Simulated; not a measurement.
**Nb_Si in SiO2 (P3_121), charge −1**

How does the lattice of SiO2 (P3_121) respond to Nb_Si at charge −1, and which states lie at the filling edge? The model is a cell of 72 host atoms with 1 Si taken out and 1 Nb put in.

Program: an electronic-structure code. Level of theory: plane-wave PAW DFT, r2SCAN; relaxation and single points of a defect supercell at fixed charge in a uniform background. Results are calculated unless marked as measured.

## 1. Starting point

The cell holds 72 atoms: 23 Si, 48 O and 1 Nb. Cell: a = 9.842 Å, b = 9.842 Å, c = 10.833 Å, α = 90.0°, β = 90.0°, γ = 120.0°. It derives from SiO2 (space group P3_121). Nearest the centre at fractional (0.266, 0.266, 0.500): Nb10 at 0.00 Å, O9 at 1.61 Å, O14 at 1.61 Å, O16 at 1.62 Å, O4 at 1.62 Å, Si30 at 3.06 Å, Si38 at 3.06 Å, Si12 at 3.06 Å. The cell carries charge −1.

The host's dielectric constants go in as inputs: (2.49, 2.49, 2.52) for the electrons alone, (4.64, 4.64, 4.86) with the ions, computed on the host (DFPT, PBEsol, on the r2SCAN cell), and a cell off the functional's own equilibrium shifts the ionic part.

The cell's shortest repeat is 9.8 Å.

The total moment is held at 2 μB.

## 2. Relaxation, r2SCAN

Random displacements of about 0.05 Å break the site symmetry at the start, so that the relaxation can reach a distorted minimum if there is one. Forces are taken at one point at (¼, ¼, ¼). The cell holds 1 electron more than the neutral one, with a uniform background that keeps it neutral on the whole. The moment is locked at 2 μB to get this spin state; other moments, where tried, are runs of their own.

qm1_M2.relax/input.yaml reads:

```yaml
crystal:
  lattice:
    - [9.84220413, 0.0, 0.0]
    - [-4.92110207, 8.52359881, 0.0]
    - [0.0, 0.0, 10.83306953]
  atoms:
    - { symbol: Si, position: [0.26551436, 0.26551436, 0.0] }
    - { symbol: Si, position: [0.0, 0.23448564, 0.33333333] }
    - { symbol: Si, position: [0.23448564, 0.0, 0.16666667] }
    - { symbol: O, position: [0.13451903, 0.2066065, 0.39229212] }
    - { symbol: O, position: [0.2933935, 0.42791253, 0.05895878] }
    - { symbol: O, position: [0.07208747, 0.36548097, 0.22562545] }
    - { symbol: O, position: [0.2066065, 0.13451903, 0.10770788] }
    - { symbol: O, position: [0.36548097, 0.07208747, 0.27437455] }
    - { symbol: O, position: [0.42791253, 0.2933935, 0.44104122] }
    - { symbol: Nb, position: [0.26551436, 0.26551436, 0.5], spin: 2.0 }
    - { symbol: Si, position: [0.0, 0.23448564, 0.83333333] }
    - { symbol: Si, position: [0.23448564, 0.0, 0.66666667] }
    - { symbol: O, position: [0.13451903, 0.2066065, 0.89229212] }
    - { symbol: O, position: [0.2933935, 0.42791253, 0.55895878] }
    - { symbol: O, position: [0.07208747, 0.36548097, 0.72562545] }
    - { symbol: O, position: [0.2066065, 0.13451903, 0.60770788] }
    - { symbol: O, position: [0.36548097, 0.07208747, 0.77437455] }
    - { symbol: O, position: [0.42791253, 0.2933935, 0.94104122] }
    - { symbol: Si, position: [0.26551436, 0.76551436, 0.0] }
    - { symbol: Si, position: [0.0, 0.73448564, 0.33333333] }
    - { symbol: Si, position: [0.23448564, 0.5, 0.16666667] }
    - { symbol: O, position: [0.13451903, 0.7066065, 0.39229212] }
    - { symbol: O, position: [0.2933935, 0.92791253, 0.05895878] }
    - { symbol: O, position: [0.07208747, 0.86548097, 0.22562545] }
    - { symbol: O, position: [0.2066065, 0.63451903, 0.10770788] }
    - { symbol: O, position: [0.36548097, 0.57208747, 0.27437455] }
    - { symbol: O, position: [0.42791253, 0.7933935, 0.44104122] }
    - { symbol: Si, position: [0.26551436, 0.76551436, 0.5] }
    - { symbol: Si, position: [0.0, 0.73448564, 0.83333333] }
    - { symbol: Si, position: [0.23448564, 0.5, 0.66666667] }
    - { symbol: O, position: [0.13451903, 0.7066065, 0.89229212] }
    - { symbol: O, position: [0.2933935, 0.92791253, 0.55895878] }
    - { symbol: O, position: [0.07208747, 0.86548097, 0.72562545] }
    - { symbol: O, position: [0.2066065, 0.63451903, 0.60770788] }
    - { symbol: O, position: [0.36548097, 0.57208747, 0.77437455] }
    - { symbol: O, position: [0.42791253, 0.7933935, 0.94104122] }
    - { symbol: Si, position: [0.76551436, 0.26551436, 0.0] }
    - { symbol: Si, position: [0.5, 0.23448564, 0.33333333] }
    - { symbol: Si, position: [0.73448564, 0.0, 0.16666667] }
    - { symbol: O, position: [0.63451903, 0.2066065, 0.39229212] }
    - { symbol: O, position: [0.7933935, 0.42791253, 0.05895878] }
    - { symbol: O, position: [0.57208747, 0.36548097, 0.22562545] }
    - { symbol: O, position: [0.7066065, 0.13451903, 0.10770788] }
    - { symbol: O, position: [0.86548097, 0.07208747, 0.27437455] }
    - { symbol: O, position: [0.92791253, 0.2933935, 0.44104122] }
    - { symbol: Si, position: [0.76551436, 0.26551436, 0.5] }
    - { symbol: Si, position: [0.5, 0.23448564, 0.83333333] }
    - { symbol: Si, position: [0.73448564, 0.0, 0.66666667] }
    - { symbol: O, position: [0.63451903, 0.2066065, 0.89229212] }
    - { symbol: O, position: [0.7933935, 0.42791253, 0.55895878] }
    - { symbol: O, position: [0.57208747, 0.36548097, 0.72562545] }
    - { symbol: O, position: [0.7066065, 0.13451903, 0.60770788] }
    - { symbol: O, position: [0.86548097, 0.07208747, 0.77437455] }
    - { symbol: O, position: [0.92791253, 0.2933935, 0.94104122] }
    - { symbol: Si, position: [0.76551436, 0.76551436, 0.0] }
    - { symbol: Si, position: [0.5, 0.73448564, 0.33333333] }
    - { symbol: Si, position: [0.73448564, 0.5, 0.16666667] }
    - { symbol: O, position: [0.63451903, 0.7066065, 0.39229212] }
    - { symbol: O, position: [0.7933935, 0.92791253, 0.05895878] }
    - { symbol: O, position: [0.57208747, 0.86548097, 0.22562545] }
    - { symbol: O, position: [0.7066065, 0.63451903, 0.10770788] }
    - { symbol: O, position: [0.86548097, 0.57208747, 0.27437455] }
    - { symbol: O, position: [0.92791253, 0.7933935, 0.44104122] }
    - { symbol: Si, position: [0.76551436, 0.76551436, 0.5] }
    - { symbol: Si, position: [0.5, 0.73448564, 0.83333333] }
    - { symbol: Si, position: [0.73448564, 0.5, 0.66666667] }
    - { symbol: O, position: [0.63451903, 0.7066065, 0.89229212] }
    - { symbol: O, position: [0.7933935, 0.92791253, 0.55895878] }
    - { symbol: O, position: [0.57208747, 0.86548097, 0.72562545] }
    - { symbol: O, position: [0.7066065, 0.63451903, 0.60770788] }
    - { symbol: O, position: [0.86548097, 0.57208747, 0.77437455] }
    - { symbol: O, position: [0.92791253, 0.7933935, 0.94104122] }
  host:
    repeats: [2, 2, 2]
    atoms:
      - { symbol: Si, position: [0.53102872, 0.53102872, 0.0] }
      - { symbol: Si, position: [0.0, 0.46897128, 0.66666667] }
      # ... 7 more atoms of the perfect host
total_charge: -1
basis:
  ecutwfc: 500
  xc_grid: 2
hamiltonian:
  xc: r2scan
  pseudopotentials: { kind: paw, paw: { folder: soft_1 } }
kpoints:
  mp_grid: { grid: [1, 1, 1], shift: [0.25, 0.25, 0.25] }
magnetization:
  spin_polarized: true
  initial_magnetization: 2
  spin_locking: { lock_magnetization: hard }
scf:
  occupations: { method: fixed }
  max_iter: 80
output:
  forces: true
  charged_corrections:
    epsilon: [2.49, 2.49, 2.52]
    static_epsilon: [4.64, 4.64, 4.86]
    defect_position: [0.265514, 0.265514, 0.5]
relax:
  f_tol: 0.02
  max_steps: 80
  random_displacement: { amplitude: 0.05, seed: 6918 }
checkpoint:
  write: "../qm1_M2.relax.run"
  compress: false
  write_wavefunctions: true
  write_every: 100000
```

Run with:

```sh
$ dft run input.yaml --threads 4 --pin off --max-ram 15073MiB --backend cpu --events-out ev --progress --plain --runs-dir out
```

Numbers of over 12 decimals in the logs are rounded to 6 here.

The program printed:

```text
[... repeated set-up lines and file paths are left out, and long positions are rounded to six places ...]
Warning: This run holds its total moment fixed (magnetization.spin_locking.lock_magnetization: hard) and mixes its density by anderson or broyden (scf.mixing.algorithm, typed or taken by auto). [...]
Engine: dft, x86_64-unknown-linux-gnu
Pseudopotentials: kind: paw
Pseudopotential: Si, paw, valence charge 4, recommended cutoff 500 eV (meta_gga), soft_1/Si.paw
Pseudopotential: O, paw, valence charge 6, recommended cutoff 500 eV (meta_gga), soft_1/O.paw
Pseudopotential: Nb, paw, valence charge 13, recommended cutoff 500 eV (meta_gga), soft_1/Nb.paw
Functional definition: r2SCAN
  parameter k0 = 0.174
  parameter k1 = 0.065
  parameter a1 = 4.9479
  exchange = r2scan_x(k0 = k0, k1 = k1, a1 = a1)
  correlation = r2scan_c
Crystal: 72 atoms, lattice volume = 908.797 Å³
Basis set: ecut = 500 eV, 23025 PW (Γ), exchange–correlation on 144×144×160 points (8 copies of the dense FFT grid, shifted against one another)
Bands: 270, of which v1, the nominal top of the filled ones, is band 197 counted from 1 (196 counted from 0)
Symmetry: 1 space group operations
k-points: 1
Non-local potential: Si, projectors of the file, l = 0: 2, l = 1: 2, l = 2: 1
Non-local potential: O, projectors of the file, l = 0: 2, l = 1: 2, l = 2: 1
Non-local potential: Nb, projectors of the file, l = 0: 3, l = 1: 2, l = 2: 2, l = 3: 1
PAW form: soft (Blöchl's): semilocal exchange-correlation on the pseudo side does not see the compensation charge
PAW frozen core: Si, regenerated for the run's functional (the file was generated under x = pbe(κ = 0.804, μ = 0.219515), c = pbe(β = 0.066725))
PAW frozen core: O, regenerated for the run's functional (the file was generated under x = pbe(κ = 0.804, μ = 0.219515), c = pbe(β = 0.066725))
PAW frozen core: Nb, regenerated for the run's functional (the file was generated under x = pbe(κ = 0.804, μ = 0.219515), c = pbe(β = 0.066725))
PAW one-centre angular grid: Si, 302 points (default); XC on 160 Gauss nodes
PAW one-centre angular grid: O, 302 points (default); XC on 160 Gauss nodes
PAW one-centre angular grid: Nb, 590 points (default); XC on 160 Gauss nodes
Initial density: superposition of atomic densities (chi_scale 0.1, normalization cell, long waves kept (reshape's long-wave potential 0.42 eV rms))
Starting moments: Σ|m| = 2 μB on 1 of 72 sites
Initial wavefunctions: pseudopotential atomic-orbital guess
Functional: x = r2scan, c = r2scan; τ floored in thin density (d = 2e-4 eV/Å³)
SCF iter   1: F=—  HF=-46654.199320 eV  |F-HF|=—  |Δ(HF+E_count)|=         —  Δρ=6.44e-2 (↑6.41e-2 ↓6.44e-2)  dr2=1.55e2  dr2_τ=4.49e0  dr2_m=4.62e-1  M=2.000 μB ∫|m|=2.041 μB  β_m=1.20  ethr=3.10e-3  ⟨swp⟩=5.0  Hψ=1764  notcnv=0  defer=139
preconditioner: auto → Resta (q_TF=auto, 2.374 Å⁻¹)  ε∞=3.0  [insulator: Δε(μ)=1.962 eV  Ē_g=14.911 eV  n_scr=212 (ndim 8)  ℏωp=21.0 eV  f_vac=0.004  ε∞_Penn≈3.0]
spin=Collinear: Resta preconditioning applied to the charge; magnetization (m = ρ↑ − ρ↓) channel mixes plain (no charge-response kernel on spin).
SCF iter   2: F=—  HF=-46625.022974 eV  |F-HF|=—  |Δ(HF+E_count)|=    2.92e1  Δρ=3.30e-2 (↑3.26e-2 ↓3.30e-2)  dr2=4.58e1  dr2_τ=4.06e-1  dr2_m=8.22e-3  M=2.000 μB ∫|m|=2.067 μB  β_m=1.20  ethr=3.10e-3  ⟨swp⟩=3.5  Hψ=977  notcnv=0  defer=138  κ⁻¹=1.0e0(r=1)
SCF iter   3: F=—  HF=-46621.979399 eV  |F-HF|=—  |Δ(HF+E_count)|=    3.04e0  Δρ=2.26e-2 (↑2.26e-2 ↓1.63e-2)  dr2=8.96e0  dr2_τ=2.44e-1  dr2_m=7.80e-1  M=2.000 μB ∫|m|=2.190 μB  β_m=1.20  ethr=3.10e-3  ⟨swp⟩=3.0  Hψ=969  notcnv=0  defer=140  κ⁻¹=1.4e-1(r=2)
SCF iter   4: F=—  HF=-46622.338887 eV  |F-HF|=—  |Δ(HF+E_count)|=   3.59e-1  Δρ=1.49e-2 (↑1.49e-2 ↓1.33e-2)  dr2=5.35e0  dr2_τ=7.28e-2  dr2_m=5.81e-2  M=2.000 μB ∫|m|=2.082 μB  β_m=1.20  ethr=2.27e-3  ⟨swp⟩=2.0  Hψ=959  notcnv=0  defer=137  κ⁻¹=8.3e-3(r=3)
SCF iter   5: F=—  HF=-46622.444541 eV  |F-HF|=—  |Δ(HF+E_count)|=   1.06e-1  Δρ=9.12e-3 (↑9.12e-3 ↓7.09e-3)  dr2=1.51e0  dr2_τ=4.53e-2  dr2_m=7.66e-2  M=2.000 μB ∫|m|=2.074 μB  β_m=1.20  ethr=1.36e-3  ⟨swp⟩=5.5  Hψ=1106  notcnv=0  defer=142  κ⁻¹=4.2e-3(r=4)
SCF iter   6: F=—  HF=-46622.627764 eV  |F-HF|=—  |Δ(HF+E_count)|=   1.83e-1  Δρ=6.05e-3 (↑6.05e-3 ↓4.20e-3)  dr2=9.18e-1  dr2_τ=1.62e-2  dr2_m=3.82e-2  M=2.000 μB ∫|m|=2.069 μB  β_m=1.20  ethr=3.83e-4  ⟨swp⟩=2.5  Hψ=960  notcnv=0  defer=139  κ⁻¹=1.8e-3(r=5)
SCF iter   7: F=—  HF=-46622.629217 eV  |F-HF|=—  |Δ(HF+E_count)|=   1.45e-3  Δρ=2.87e-3 (↑2.87e-3 ↓1.51e-3)  dr2=1.37e-1  dr2_τ=4.28e-3  dr2_m=2.20e-2  M=2.000 μB ∫|m|=2.067 μB  β_m=1.20  ethr=2.33e-4  ⟨swp⟩=3.5  Hψ=1093  notcnv=0  defer=141  κ⁻¹=7.3e-4(r=6)
SCF iter   8: F=—  HF=-46622.655524 eV  |F-HF|=—  |Δ(HF+E_count)|=   2.63e-2  Δρ=1.25e-3 (↑1.25e-3 ↓7.39e-4)  dr2=3.86e-2  dr2_τ=6.33e-4  dr2_m=1.93e-3  M=2.000 μB ∫|m|=2.064 μB  β_m=1.20  ethr=3.47e-5  ⟨swp⟩=3.5  Hψ=882  notcnv=0  defer=142  κ⁻¹=1.6e-4(r=7)
SCF iter   9: F=—  HF=-46622.659559 eV  |F-HF|=—  |Δ(HF+E_count)|=   4.03e-3  Δρ=6.34e-4 (↑6.34e-4 ↓5.05e-4)  dr2=1.11e-2  dr2_τ=1.35e-4  dr2_m=2.21e-4  M=2.000 μB ∫|m|=2.063 μB  β_m=1.20  ethr=9.80e-6  ⟨swp⟩=3.5  Hψ=806  notcnv=0  defer=142  κ⁻¹=3.8e-5(r=8)
[...]
relax step  14: F+E_penalty+E_count = -46636.48721406 eV  Δ(F+E_penalty+E_count) = -1.088e-3 eV  max|allowed force component| = 2.564e-2 eV/Å  Δτ_max = 0.0243 Å  (10 SCF iters, accepted)
[...]
relax step  15: F+E_penalty+E_count = -46636.48749108 eV  Δ(F+E_penalty+E_count) = -2.770e-4 eV  max|allowed force component| = 1.396e-2 eV/Å  Δτ_max = 0.0067 Å  (8 SCF iters, accepted)
NSCF: frozen V_eff on 1 k-points
the band table was solved once a step of the walk had ended and its energy, with any forces and stress, was formed, with the checks that follow a solve (2868 applications of the Hamiltonian). They found nothing against the state; [...]
iter 1 solved again at ethr=1.42e-11 eV; its pass at ethr=3.10e-3 eV (dr2=5.60e-8 eV) is discarded
SCF iter   1: F=—  HF=-46636.487491 eV  |F-HF|=—  |Δ(HF+E_count)|=         —  Δρ=1.61e-6 (↑1.61e-6 ↓1.43e-6)  dr2=5.60e-8  dr2_τ=9.90e-10  dr2_m=7.55e-10  M=2.000 μB ∫|m|=2.071 μB  β_m=1.20  ethr=1.42e-11  ⟨swp⟩=1.0  Hψ=1502  notcnv=0
SCF iter   2: F=-46636.487491 eV  HF=-46636.487491 eV  |F-HF|=2.25e-8  |Δ(HF+E_count)|=   1.56e-8  Δρ=1.14e-6 (↑1.14e-6 ↓1.10e-6)  dr2=3.30e-8  dr2_τ=4.84e-10  dr2_m=5.06e-11  M=2.000 μB ∫|m|=2.071 μB  ethr=1.42e-11  ⟨swp⟩=3.0  Hψ=1331  notcnv=0
SCF 16 converged in 2 iterations: F = -46636.487491 eV  dr2 = 3.30e-8
NSCF: frozen V_eff on 1 k-points
the band table was solved once a step of the walk had ended and its energy, with any forces and stress, was formed, with the checks that follow a solve (1889 applications of the Hamiltonian). They found nothing against the state; [...]
SCF converged after 2 iterations
Stability not checked: this state was not tested for a lower state beside it, because the mixer in use, unlike msr1, does not test its closes by its own steps (another_mixer; see scf.mixing.algorithm and scf.lower_state_search)
Magnetization: 2.0000 μB (198.0000 up, 196.0000 down)
Absolute magnetization: 2.0771 μB (∫|ρ↑−ρ↓|, with the PAW one-centre terms)
Spin contamination: 0.0053 ħ² per cell (⟨S²⟩ above its minimum at these occupations)
Per-site moments (μB) at R_I (Å): [(2.467413397522561e-5, 0.664487), (0.00178619, 0.653640), (-2.81550276591805e-6, 0.663745), [... 69 left out ...]
Free energy (F): -46636.487491 eV
Harris-Foulkes:  -46636.487491 eV  (|F-HF|=2.25e-8)
Internal energy: -46636.487491 eV  (E = F + TS)
E sigma→0 (E₀):  -46636.487491 eV
Fermi energy:    7.743816 (↑ 7.743816, ↓ 2.791479) eV
--- Per-component energies (eV) ---
  E_band       = -2052.828588
  E_kinetic    = 9739.729295
  E_local      = -24369.075253  (includes V_loc(G=0)·N_el)
  E_nonlocal   = 3070.675567
  E_hartree    = 8948.968996
  E_xc         = -4837.350753
  E_vxc        = -6405.415605  (∫ρ·V_xc dr)
  E_paw        = -22985.173462  (= ΣΔE_a)
  E_vpaw       = -2387.517037  (= ΣTr[D̂ρ^β])
  E_aug_tail   = 0.013423  (compensation charges beyond the density's cutoff)
  E_vtau       = 400.823892  (kinetic-family band-sum trace: ∫τ·v_τ [+ j·A + Jᵃ·Aᵃ] dr)
  E_ewald      = -16200.791740
  E_core_change = -3.483566  (= ΣΔE_core)
  E_smearing   = -0.000000  (= −TS)
  E_closure    = 0.000000  (closes the sum)
  E_deformation_potential = -12.090994  (in the stress; not in F)
  Σ components = -46636.487491   (vs F -46636.487491, Δ=0.00e0)
--- Forces (eV/Å), atoms counted from 1 ---
  atom   1  Si    -0.00101974    -0.00116733     0.00077944
  atom   2  Si     0.01048341    -0.01003954    -0.00199898
  [... 1 atom left out ...]
  atom   4  O     -0.00246403     0.00093198    -0.00695915
  [... 4 atoms left out ...]
  atom   9  O     -0.00662374    -0.00637670     0.00032444
  atom  10  Nb     0.01008944     0.00801693     0.00039447
  [... 1 atom left out ...]
  atom  12  Si    -0.01349441     0.01199031    -0.00534037
  [... 1 atom left out ...]
  atom  14  O      0.00171638    -0.00384281    -0.00590019
  [... 1 atom left out ...]
  atom  16  O      0.01195106    -0.01397677     0.01342511
  [... 13 atoms left out ...]
  atom  30  Si     0.00315972     0.00098212     0.00322720
  [... 1 atom left out ...]
  atom  32  O      0.00386140     0.00268536     0.00017987
  [... 5 atoms left out ...]
  atom  38  Si    -0.00395102     0.00405838     0.00854364
  [... 34 atoms left out ...]
  max |Σ_I F_I| component: 6.67e-4 eV/Å
--- Charged-cell corrections in eV (Makov–Payne, q = -1.000 e, ε = [4.640, 4.640, 4.860]) ---
  F (periodic)     = -46636.487491  (uncorrected; the corrections below are reported, never added to it)
  E_corr1          = +0.447975  (monopole, q²α_M/2ε̄L, of the cell on which ε is isotropic)
  F Makov-Payne    = -46636.039517  (F + E_corr1; no measured alignment; for a localised charge, not one spread in a band: unchecked)
  no potential alignment in this run, which stands beside a crystal: run the host's input off dft write-host-input, and read the two finished runs by dft place-levels (neither reads a slab, a wire or a sheet, whose cell leaves a vacuum)
--- Band table (eV) ---
  k-point 0 ↑: bands = ["-50.5341", "-26.2373", "-26.2286", "-26.1243", [... 262 left out ...] "14.9946", "15.0745", "15.1128", "15.1661"]
  k-point 0 ↓: bands = ["-49.3936", "-25.1374", "-25.0016", "-24.4779", [... 262 left out ...] "15.0089", "15.0916", "15.1257", "15.1790"]
--- Relaxed structure (15 steps of the walk, 12 accepted, 0 SCFs on fresh bases) ---
  F+E_penalty+E_count = -46636.48749108 eV   max|allowed force component| = 1.396e-2 eV/Å
  atoms:
    - { symbol: Si, position: [0.270462, 0.270556, -2.5685058088951894e-5] }
    - { symbol: Si, position: [-0.007252, 0.223884, 0.323447] }
    [... 1 atom left out ...]
    - { symbol: O, position: [0.121714, 0.179330, 0.359301] }
    [... 4 atoms left out ...]
    - { symbol: O, position: [0.487994, 0.343566, 0.431230] }
    - { symbol: Nb, position: [0.270084, 0.270335, 0.499134] }
    [... 1 atom left out ...]
    - { symbol: Si, position: [0.223546, -0.006080, 0.676301] }
    [... 1 atom left out ...]
    - { symbol: O, position: [0.342101, 0.487404, 0.568441] }
    [... 1 atom left out ...]
    - { symbol: O, position: [0.179698, 0.123293, 0.640002] }
    [... 13 atoms left out ...]
    - { symbol: Si, position: [0.243882, 0.518153, 0.668993] }
    [... 1 atom left out ...]
    - { symbol: O, position: [0.287659, 0.937439, 0.559113] }
    [... 5 atoms left out ...]
    - { symbol: Si, position: [0.518108, 0.244455, 0.330992] }
    [... 34 atoms left out ...]
```

Elapsed: 4.7 min, on 4 threads of Intel Xeon 6975P-C (Granite Rapids), shared host; peak memory 3.8 GiB.

Relaxation path:

```
step  energy less that of the first step (eV)  largest force component (eV/Å)
   1                                   0.0000                         15.9422
   2                                  -9.4334                          5.9123
   3                                 -12.6274                          1.8680
   4                                 -13.5308                          0.6584
   5                                 -13.7703                          0.3979
   6                                 -13.7844                          0.1795
   7                                 -13.8060                          0.1037
   8                                 -13.8101                          0.1123
   9                                 -13.8044                          0.4799
  10                                 -13.8165                          0.1580
  11                                 -13.8070                          0.5146
  12                                 -13.8225                          0.0380
  13                                 -13.8199                          0.0420
  14                                 -13.8236                          0.0256
  15                                 -13.8239                          0.0140
```

Relaxation steps 9, 11, 13 were tried and not accepted.

The atoms that moved most (Å, from the sites as typed, ahead of the random displacement, the mean shift of all atoms taken out):

```
atom      dx      dy      dz  length
  O9   0.349   0.429  -0.106   0.563
 O14   0.191   0.509   0.103   0.553
  O4   0.012  -0.231  -0.357   0.425
 O16  -0.205  -0.094   0.351   0.417
 O42   0.210  -0.153  -0.218   0.339
 O35  -0.231   0.104   0.217   0.333
 O44  -0.209  -0.041  -0.011   0.213
 O33   0.060  -0.190   0.014   0.200
```

The largest force component ends at 0.0140 eV/Å, within the tolerance of 0.02 eV/Å. The energy fell by 13.82 eV, counted from the randomly displaced start.

Neighbours of Nb10 at the end:

```
atom  distance (Å)
  O4         1.980
 O16         1.982
  O9         2.028
 O14         2.029
Si38         3.156
Si30         3.167
 Si2         3.168
Si12         3.170
```

(Continued in part 2 of 2.)

[Logs are printed without paths, hosts, clocks, repeated set-up lines and the standing remarks that a program may print on its own settings, such as how far it seeks lower states.]

[Hosts, paths, dates, database ids (printed as entryN), source tags and the programs' standing remarks are cut or masked in the printed files.]

[A defect's name tells the site on which it was built; relaxed atoms can leave that site.]

[For some hosts the program warned that the k-mesh of the response run may be too coarse for force constants and the static dielectric constant; such warnings are not shown here.]
